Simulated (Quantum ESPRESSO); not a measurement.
# Core-hole calculation of the Al K edge in DyAlO3 (Pm-3m)

Aim: the near-edge shape at the Al K edge of DyAlO3 (Pm-3m), and what the core hole does to it.

Method: X-ray absorption near-edge structure, plane-wave PAW LDA, one-electron final states by a Lanczos continued fraction, without spin-orbit coupling, in Quantum ESPRESSO 7.5.

### 1. The structure

Symmetry: Pm-3m, No. 221, cubic system. Conventional cell: a = 3.711 Å, b = 3.711 Å, c = 3.711 Å, α = 90.00°, β = 90.00°, γ = 90.00°. Nearest to Dy lie 12 O at 2.62 Å. Nearest to Al lie 6 O at 1.86 Å. Nearest to O lie 2 Al at 1.86 Å and 4 Dy at 2.62 Å. Farther neighbours and most contacts between anions are not listed.

### 2. Ground state of the crystal

The ground state comes first: it tells whether the system has a gap, which decides how the excited electron is treated.

scf.in reads:

```
&control
   calculation='scf', prefix='x', pseudo_dir='../pp', outdir='tmp', tprnfor=.true.
/
&system
   ibrav=0, nat=5, ntyp=3, nbnd=20
   ecutwfc=47, ecutrho=360
   occupations='smearing', smearing='mv', degauss=0.015
/
&electrons
   conv_thr=5.0e-08, electron_maxstep=120
   mixing_beta=0.5
/
ATOMIC_SPECIES
Dy 1.0 Dy.lda-spdn-kjpaw.UPF
Al3 1.0 Al.lda-nl-kjpaw.UPF
O 1.0 O.lda-n-kjpaw.UPF
CELL_PARAMETERS angstrom
  3.71124700 0.00000000 0.00000000
  0.00000000 3.71124700 0.00000000
  0.00000000 0.00000000 3.71124700
ATOMIC_POSITIONS crystal
Dy   0.00000000 0.00000000 0.00000000
Al3  0.50000000 0.50000000 0.50000000
O    0.00000000 0.50000000 0.50000000
O    0.50000000 0.00000000 0.50000000
O    0.50000000 0.50000000 0.00000000
K_POINTS automatic
7 7 7 0 0 0
```

Dy.lda-spdn-kjpaw.ld1.in reads:

```
&input
   title='Dy', zed=66., rel=1, iswitch=3, dft='PZ',
   config='[Xe] 4f9.0 5d1.0 6s1.5 6p0.5'
/
&inputp
   file_pseudopw='Dy.lda-spdn-kjpaw.UPF', author='',
   lpaw=.true.,
   pseudotype=3,
   lloc=-1,
   rcloc=2.0,
   which_augfun='PSQ',
   rmatch_augfun_nc=.true.,
   nlcc=.true.,
   new_core_ps=.true.,
   rcore=1.1,
   tm=.true.,
   lgipaw_reconstruction=.true., use_paw_as_gipaw=.true.
/
6
5S  1  0  2.00  0.00  1.20  1.70  0.0
6S  2  0  1.50  0.00  1.20  1.70  0.0
5P  2  1  6.00  0.00  1.20  1.70  0.0
6P  3  1  0.50  0.00  1.20  1.70  0.0
5D  3  2  1.00  0.00  1.20  2.00  0.0
5D  3  2  0.00  2.00  1.20  2.00  0.0
```

Al.lda-nl-kjpaw.ld1.in reads:

```
&input
   title='Al', zed=13., rel=1, iswitch=3, dft='PZ',
   config='[Ne] 3s2 3p1 3d-1'
/
&inputp
   file_pseudopw='Al.lda-nl-kjpaw.UPF', author='',
   lpaw=.true.,
   pseudotype=3,
   lloc=2,
   which_augfun='PSQ',
   rmatch_augfun_nc=.true.,
   nlcc=.true.,
   new_core_ps=.true.,
   rcore=1.8,
   tm=.true.,
   lgipaw_reconstruction=.true., use_paw_as_gipaw=.true.
/
5
3S  1  0  2.00  0.00  1.50  1.90  0.0
3S  1  0  0.00  6.00  1.50  1.90  0.0
3P  2  1  1.00  0.00  1.50  1.90  0.0
3P  2  1  0.00  3.50  1.50  1.90  0.0
3D  3  2  0.00  1.00  1.90  1.90  0.0
```

O.lda-n-kjpaw.ld1.in reads:

```
&input
   title='O', zed=8., rel=1, iswitch=3, dft='PZ',
   config='[He] 2s2 2p4'
/
&inputp
   file_pseudopw='O.lda-n-kjpaw.UPF', author='',
   lpaw=.true.,
   pseudotype=3,
   lloc=-1,
   rcloc=1.1,
   which_augfun='PSQ',
   rmatch_augfun_nc=.true.,
   nlcc=.true.,
   new_core_ps=.true.,
   rcore=0.7,
   tm=.true.,
   lgipaw_reconstruction=.true., use_paw_as_gipaw=.true.
/
4
2S  1  0  2.00  0.00  1.00  1.30  0.0
2S  1  0  0.00  1.00  1.00  1.30  0.0
2P  2  1  4.00  0.00  0.90  1.35  0.0
2P  2  1  0.00  0.05  0.90  1.35  0.0
```

Run with:

```sh
> OMP_NUM_THREADS=1 mpirun --oversubscribe --bind-to none -np 4 pw.x -nk 4 -in scf.in > scf.out
```

What it wrote:

```text
     [... banner and references ...]
using ibrav=0 with symmetry is DISCOURAGED, use correct ibrav instead

     G-vector sticks info
     --------------------

     Using Slab Decomposition

     bravais-lattice index     =            0
     lattice parameter (alat)  =       7.0132  a.u.
     unit-cell volume          =     344.9500 (a.u.)^3
     number of atoms/cell      =            5
     number of atomic types    =            3
     number of electrons       =        32.00
     number of Kohn-Sham states=           20
     kinetic-energy cutoff     =      47.0000  Ry
     charge density cutoff     =     360.0000  Ry
     scf convergence threshold =      5.0E-08
     mixing beta               =       0.5000
     number of iterations used =            8  plain     mixing
     Exchange-correlation= SLA  PZ   NOGX NOGC
                           (   1   1   0   0   0   0   0)

     celldm(1)=   7.013240  celldm(2)=   0.000000  celldm(3)=   0.000000
     celldm(4)=   0.000000  celldm(5)=   0.000000  celldm(6)=   0.000000

     crystal axes: (cart. coord. in units of alat)
               a(1) = (   1.000000   0.000000   0.000000 )
               a(2) = (   0.000000   1.000000   0.000000 )
               a(3) = (   0.000000   0.000000   1.000000 )

     reciprocal axes: (cart. coord. in units 2 pi/alat)
               b(1) = (  1.000000  0.000000  0.000000 )
               b(2) = (  0.000000  1.000000  0.000000 )
               b(3) = (  0.000000  0.000000  1.000000 )

     PseudoPot. #1 for Dy:     Pseudo is Projector augmented-wave + core cor, Zval = 11.0

     PseudoPot. #2 for Al:     Pseudo is Projector augmented-wave + core cor, Zval =  3.0

     ../pp/O.lda-n-kjpaw.UPF
     Pseudo is Projector augmented-wave + core cor, Zval =  6.0
     Shape of augmentation charge: PSQ
     Using radial grid of 1095 points,  4 beta functions with:
                l(1) =   0
                l(2) =   0
                l(3) =   1
                l(4) =   1
     Q(r) pseudized with 0 coefficients

     atomic species   valence    mass     pseudopotential
     Dy               11.00     1.00000     Dy( 1.00)
     Al3               3.00     1.00000     Al( 1.00)
     O                 6.00     1.00000     O ( 1.00)

     48 Sym. Ops., with inversion, found

   Cartesian axes

     site n.     atom                  positions (alat units)
         1        Dy     tau(   1) = (   0.0000000   0.0000000   0.0000000  )
         2        Al3    tau(   2) = (   0.5000000   0.5000000   0.5000000  )
         3        O      tau(   3) = (   0.0000000   0.5000000   0.5000000  )
         4        O      tau(   4) = (   0.5000000   0.0000000   0.5000000  )
         5        O      tau(   5) = (   0.5000000   0.5000000   0.0000000  )

     number of k points=    20  Marzari-Vanderbilt smearing, width (Ry)=  0.0150
                       cart. coord. in units 2pi/alat
        k(    1) = (   0.0000000   0.0000000   0.0000000), wk =   0.0058309
        k(    2) = (   0.0000000   0.0000000   0.1428571), wk =   0.0349854
        k(    3) = (   0.0000000   0.0000000   0.2857143), wk =   0.0349854
        k(    4) = (   0.0000000   0.0000000   0.4285714), wk =   0.0349854
        k(    5) = (   0.0000000   0.1428571   0.1428571), wk =   0.0699708
[...]
k(   18) = (   0.2857143   0.2857143   0.4285714), wk =   0.1399417
        k(   19) = (   0.2857143   0.4285714   0.4285714), wk =   0.1399417
        k(   20) = (   0.4285714   0.4285714   0.4285714), wk =   0.0466472

     Dense  grid:    39607 G-vectors     FFT dimensions: (  45,  45,  45)

     Smooth grid:    15155 G-vectors     FFT dimensions: (  32,  32,  32)

     Initial potential from superposition of free atoms

     starting charge      31.9813, renormalised to      32.0000
     Starting wfcs are   29 randomized atomic wfcs
     Checking if some PAW data can be deallocated...

[...]
ethr =  4.24E-03,  avg # of iterations =  3.2

     total energy              =    -732.03983527 Ry
     estimated scf accuracy    <       0.28680328 Ry

     iteration #  3     ecut=    47.00 Ry     beta= 0.50
     Davidson diagonalization with overlap
     ethr =  8.96E-04,  avg # of iterations =  2.1

     total energy              =    -732.07583243 Ry
     estimated scf accuracy    <       0.02959665 Ry

     iteration #  4     ecut=    47.00 Ry     beta= 0.50
     Davidson diagonalization with overlap
     ethr =  9.25E-05,  avg # of iterations =  6.2

     total energy              =    -732.09788836 Ry
     estimated scf accuracy    <       0.02283420 Ry

     iteration #  5     ecut=    47.00 Ry     beta= 0.50
     Davidson diagonalization with overlap
     ethr =  7.14E-05,  avg # of iterations =  1.6

     total energy              =    -732.09721977 Ry
     estimated scf accuracy    <       0.00516510 Ry

[...]
total energy              =    -732.09953824 Ry
[...]
iteration # 11     ecut=    47.00 Ry     beta= 0.50
     Davidson diagonalization with overlap
     ethr =  1.09E-08,  avg # of iterations =  5.0

     total energy              =    -732.09954139 Ry
     estimated scf accuracy    <       0.00000365 Ry

     iteration # 12     ecut=    47.00 Ry     beta= 0.50
     Davidson diagonalization with overlap
     ethr =  1.09E-08,  avg # of iterations =  1.0

     total energy              =    -732.09954107 Ry
     estimated scf accuracy    <       0.00000131 Ry

     iteration # 13     ecut=    47.00 Ry     beta= 0.50
     Davidson diagonalization with overlap
     ethr =  4.10E-09,  avg # of iterations =  2.0

     End of self-consistent calculation

          k = 0.0000 0.0000 0.0000 (  1863 PWs)   bands (ev):

   -35.5266 -11.1689 -11.1689 -11.1689  -7.9201  -5.1994  -5.1994   5.6048
     5.6048   5.6048   9.3567   9.3567   9.3567  10.2754  10.2754  10.2754
    13.7157  13.7157  15.7079  15.9693

          k = 0.0000 0.0000 0.1429 (  1879 PWs)   bands (ev):

   -35.5244 -11.2901 -11.1615 -11.1615  -7.7222  -5.2845  -5.1823   5.6203
     5.6203   5.6763   8.9658   9.1569   9.1569   9.7855  10.1438  10.1438
    14.0759  14.3004  15.7968  16.5713

          k = 0.0000 0.0000 0.2857 (  1891 PWs)   bands (ev):

   -35.5195 -11.5325 -11.1446 -11.1446  -7.2362  -5.5543  -5.1435   5.6451
[...]
15.0134  15.4515  16.0141  17.9815

          k = 0.0000 0.0000 0.4286 (  1888 PWs)   bands (ev):

[...]
15.9708  16.2107  16.3168  18.3600

          k = 0.0000 0.1429 0.1429 (  1881 PWs)   bands (ev):

[...]
14.5009  14.5291  16.3123  16.4619

[...]
k = 0.2857 0.2857 0.4286 (  1872 PWs)   bands (ev):

[...]
16.4577  16.6710  16.6829  17.4767

          k = 0.2857 0.4286 0.4286 (  1869 PWs)   bands (ev):

[...]
6.2406   6.9879   7.0159   8.2839   8.9147  10.0398  10.0716  10.6476
    16.2624  16.6489  16.6820  17.3536

          k = 0.4286 0.4286 0.4286 (  1880 PWs)   bands (ev):

   -35.4948 -11.3894 -11.3699 -11.3699  -6.0920  -5.9848  -5.9848   3.0022
     6.6494   6.8228   6.8228   8.9599   8.9599  10.5882  10.5882  10.7553
    15.9231  16.0450  16.0450  17.7604

     the Fermi energy is    12.2491 ev

!    total energy              =    -732.09954130 Ry
     total all-electron energy =    -25232.266421 Ry
     estimated scf accuracy    <       0.00000005 Ry
     smearing contrib. (-TS)   =       0.00000000 Ry
     internal energy E=F+TS    =    -732.09954130 Ry

     The total energy is F=E-TS. E is the sum of the following terms:
     one-electron contribution =     -11.33739340 Ry
     hartree contribution      =      29.36869927 Ry
     xc contribution           =     -86.49491581 Ry
     ewald contribution        =    -156.14300612 Ry
     one-center paw contrib.   =    -507.49292523 Ry

     convergence has been achieved in  13 iterations

     Forces acting on atoms (cartesian axes, Ry/au):

     atom    1 type  1   force =     0.00000000    0.00000000    0.00000000
     atom    2 type  2   force =     0.00000000    0.00000000    0.00000000
     atom    3 type  3   force =     0.00000000    0.00000000    0.00000000
     atom    4 type  3   force =     0.00000000    0.00000000    0.00000000
     atom    5 type  3   force =     0.00000000    0.00000000    0.00000000

     Total force =     0.000000     Total SCF correction =     0.000000

     XML data file, charge density, pseudopotentials, collected wavefunctions

=------------------------------------------------------------------------------=
   JOB DONE.
=------------------------------------------------------------------------------=
```

It took 5.3 s on 4 MPI ranks of Intel Xeon 6975P-C (Granite Rapids), shared host; peak memory 0.1 GiB; 19 s of CPU time.

Absorbing atoms carry a label of their own (element plus a letter or digit), as the spectrum program needs them as separate species.

The mesh shows a gap of 2.96 eV, so the hole is first treated in a charged cell, without the excited electron.

### 3. Spectrum without a core hole, Al atom 2

This cheap baseline ignores the attraction of the hole: it shows the absorber's empty states as they are in the ground state.

The absorber has 6 O at 1.86 Å (octahedral, site symmetry m-3m).

xspectra.in reads:

```
&input_xspectra
   calculation='xanes_dipole', edge='K'
   prefix='x', outdir='tmp', xiabs=2, xe0=12.2355
   xonly_plot=.false., x_save_file='xanes.sav'
   xniter=3000, xcheck_conv=20, xerror=0.005
   xcoordcrys=.false., xepsilon(1)=1, xepsilon(2)=0, xepsilon(3)=0
/
&plot
   xnepoint=413, xemin=-10, xemax=45, terminator=.true., cut_occ_states=.true.
   xgamma=0.4
/
&pseudos
   filecore='../Al.wfc'
/
&cut_occ
   cut_desmooth=0.1, cut_stepl=0.05, cut_stepu=0.05, cut_ierror=1e-5
/
6 6 6 0 0 0
```

Run with:

```sh
> OMP_NUM_THREADS=1 mpirun --oversubscribe --bind-to none -np 4 xspectra.x -nk 4 -in xspectra.in > xspectra.out
```

What it wrote:

```text
     [... banner and references ...]
Reading input_file

     calculation: xanes_dipole

     xepsilon  [cartesian coordinates]:   1.000000   0.000000   0.000000

     xonly_plot: FALSE
        => complete calculation: Lanczos + spectrum plot

     filecore (core-wavefunction file): ../Al.wfc

     main plot parameters:
        cut_occ_states: TRUE
        gamma_mode:  constant
        -> using xgamma [eV]:  0.40
        xemin [eV]: -10.00
        xemax [eV]:  45.00
        xnepoint:  413
        xe0 [eV]:  12.235500 (energy zero read in input file)

[...]
Results of STEP 1 successfully written in x_save_file
     x_save_file name:
     ->  xanes.sav
     x_save_file version:  2

     ... End STEP 1 ...

     ... Begin STEP 2 ...

     The spectrum is calculated using the following parameters:
        xe0 [eV]:   12.2355
        the occupied states are elimintate from the spectrum
        xemin [eV]: -10.00
        xemax [eV]:  45.00
        xnepoint:  413
        constant broadening parameter [eV]:    0.400
        Core level energy [eV]:  -1559.
         (from electron binding energy of neutral atoms in X-ray data booklet)

     Cross-section successfully written in xanes.dat

     ... End STEP 2 ...

                                END JOB XSpectra
```

The job ended after 9 s (4 MPI ranks; peak memory 0.09 GiB; 34 s of CPU time).

The Al K spectrum, Al atom 2, no core hole (energy from the lowest empty level; intensity scaled to a mean of 1 over the first 20 eV; the points at xe0, where the cut of filled states can leave a spike, are interpolated):

```
E (eV)  intensity
  -2.0       0.02
  -1.0       0.02
   0.0       0.02
   1.0       0.03
   2.0       0.04
   3.0       0.06
   4.0       0.07
   5.0       0.08
   6.0       0.15
   7.0       0.32
   8.0       0.76
   9.0       0.93
  10.0       1.98
  11.0       1.96
  12.0       2.10
  13.0       2.07
  14.0       2.42
  15.0       1.22
  16.0       1.15
  17.0       1.43
  18.0       1.77
  19.0       1.30
  20.0       1.06
  21.0       0.88
  22.0       0.72
  23.0       0.69
  24.0       1.00
  25.0       1.39
  26.0       0.91
  27.0       0.81
  28.0       0.73
  29.0       0.67
  30.0       1.07
  31.0       0.82
  32.0       1.10
```

Main maxima below 24 eV (height): 10.3 eV (2.15), 11.7 eV (2.46), 13.2 eV (2.18), 14.0 eV (2.42), 17.6 eV (1.88) and 19.2 eV (1.38). A K edge sees empty p states on the absorber.

### 4. Another broadening

The final state's lifetime shortens with energy, so measured features broaden above the edge; the saved Lanczos coefficients are redrawn with a width that grows.

xspectra_plot.in reads:

```
&input_xspectra
   calculation='xanes_dipole', edge='K'
   prefix='x', outdir='tmp', xiabs=2, xe0=12.2355
   xonly_plot=.true., x_save_file='xanes.sav'
   xniter=3000, xcheck_conv=20, xerror=0.005
   xcoordcrys=.false., xepsilon(1)=1, xepsilon(2)=0, xepsilon(3)=0
/
&plot
   xnepoint=413, xemin=-10, xemax=45, terminator=.true., cut_occ_states=.true.
   gamma_mode='variable', gamma_energy(1)=4, gamma_energy(2)=25, gamma_value(1)=0.3, gamma_value(2)=2.5
/
&pseudos
   filecore='../Al.wfc'
/
&cut_occ
   cut_desmooth=0.1, cut_stepl=0.05, cut_stepu=0.05, cut_ierror=1e-5
/
6 6 6 0 0 0
```

Run with:

```sh
> OMP_NUM_THREADS=1 xspectra.x -in xspectra_plot.in > xspectra_plot.out
```

What it wrote:

```text
     [... banner and references ...]
Reading input_file
     -------------------------------------------------------------------------

     calculation: xanes_dipole

     xonly_plot: TRUE
        => only the spectrum plot

     main plot parameters:
        cut_occ_states: TRUE
        gamma_mode:  variable
        -> first, constant up to point ( 4.00, 0.30) [eV]
        -> then, linear up to point (25.00, 2.50) [eV]
        -> finally, constant up to xemax
        xemin [eV]: -10.00
        xemax [eV]:  45.00
        xnepoint:  413
[...]
xemin [eV]: -10.00
        xemax [eV]:  45.00
        xnepoint:  413
        energy-dependent broadening parameter:
         -> first, constant up to point ( 4.00, 0.30) [eV]
         -> then, linear up to point (25.00, 2.50) [eV]
         -> finally, constant up to xemax
        Core level energy [eV]:  -1559.
         (from electron binding energy of neutral atoms in X-ray data booklet)

     Cross-section successfully written in xanes.dat

     -------------------------------------------------------------------------
                                END JOB XSpectra
     -------------------------------------------------------------------------
[key lines of the parts left out:]
Fermi level [eV]:  10.7553
```

It took 2.5 s on 1 MPI rank; peak memory 0.04 GiB.

With a Lorentzian half width 0.3 eV up to 4 eV, rising linearly to 2.5 eV at 25 eV (counted from xe0, 1.5 eV below the zero used here), the maxima are 11.5 eV (1.96).

### 5. Reference energy of the supercell

The photon energy needs a difference of total energies, so the cell and mesh of the coming hole run are first run without a hole.

scf.in reads:

```
&control
   calculation='scf', prefix='x', pseudo_dir='../pp', outdir='tmp', tprnfor=.true.
/
&system
   ibrav=0, nat=10, ntyp=3, nbnd=36
   ecutwfc=47, ecutrho=360
   occupations='fixed'
/
&electrons
   conv_thr=1.0e-07, electron_maxstep=120
   mixing_beta=0.5
/
ATOMIC_SPECIES
Dy 1.0 Dy.lda-spdn-kjpaw.UPF
Al 1.0 Al.lda-nl-kjpaw.UPF
O 1.0 O.lda-n-kjpaw.UPF
CELL_PARAMETERS angstrom
  3.71124700 0.00000000 3.71124700
  0.00000000 3.71124700 3.71124700
  -3.71124700 0.00000000 3.71124700
ATOMIC_POSITIONS crystal
Dy   0.00000000 0.00000000 0.00000000
Dy   0.50000000 0.00000000 0.50000000
Al   0.25000000 0.50000000 0.75000000
Al   0.75000000 0.50000000 0.25000000
O    0.00000000 0.50000000 0.00000000
O    0.50000000 0.50000000 0.50000000
O    0.50000000 0.00000000 0.00000000
O    0.00000000 0.00000000 0.50000000
O    0.00000000 0.50000000 0.50000000
O    0.50000000 0.50000000 0.00000000
K_POINTS automatic
5 5 5 0 0 0
```

Run with:

```sh
> OMP_NUM_THREADS=1 mpirun --oversubscribe --bind-to none -np 4 pw.x -nk 4 -in scf.in > scf.out
```

What it wrote:

```text
     [... banner and references ...]
[banner, memory and clock lines left out]
Found identity + ( -0.5000  0.0000 -0.5000) symmetry
     This is a supercell, fractional translations are disabled
     using ibrav=0 with symmetry is DISCOURAGED, use correct ibrav instead

     G-vector sticks info

     bravais-lattice index     =            0
     lattice parameter (alat)  =       9.9182  a.u.
     unit-cell volume          =     689.9000 (a.u.)^3
     number of atoms/cell      =           10
[...]
Forces acting on atoms (cartesian axes, Ry/au):

     atom    1 type  1   force =     0.00000000   -0.00000000   -0.00000000
     atom    2 type  1   force =     0.00000000    0.00000000    0.00000000
     atom    3 type  2   force =    -0.00000000   -0.00000000    0.00000000
[...]
atom    9 type  3   force =     0.00000000   -0.00000000    0.00000000
     atom   10 type  3   force =     0.00000000    0.00000000   -0.00000000

     Total force =     0.000000     Total SCF correction =     0.000000

     XML data file, charge density, pseudopotentials, collected wavefunctions
[key lines of the parts left out:]
!    total energy              =   -1464.19905433 Ry
convergence has been achieved in  18 iterations
```

The job ended after 16 s (4 MPI ranks; peak memory 0.17 GiB).

Reference energy: -686604.947 eV with the cores included.

[end of part 1 of 4]

[Banner, clock and machine lines of the logs are left out without a mark of their own.]

[Logs are printed without paths, hosts, clocks, repeated set-up lines and the standing remarks that a program may print on its own settings, such as how far it seeks lower states.]

[Hosts, paths, dates, database ids (printed as entryN), source tags and the programs' standing remarks are cut or masked in the printed files.]

[Lists of maxima count a maximum above −3 eV only where it reaches 4 % of the highest in the window and stands out from its surroundings by 2 % of it (1.5 % where it reaches 55 %); shoulders and weaker maxima are passed over, and of the rest the first, up to two pre-edge ones and the few strongest are named.]
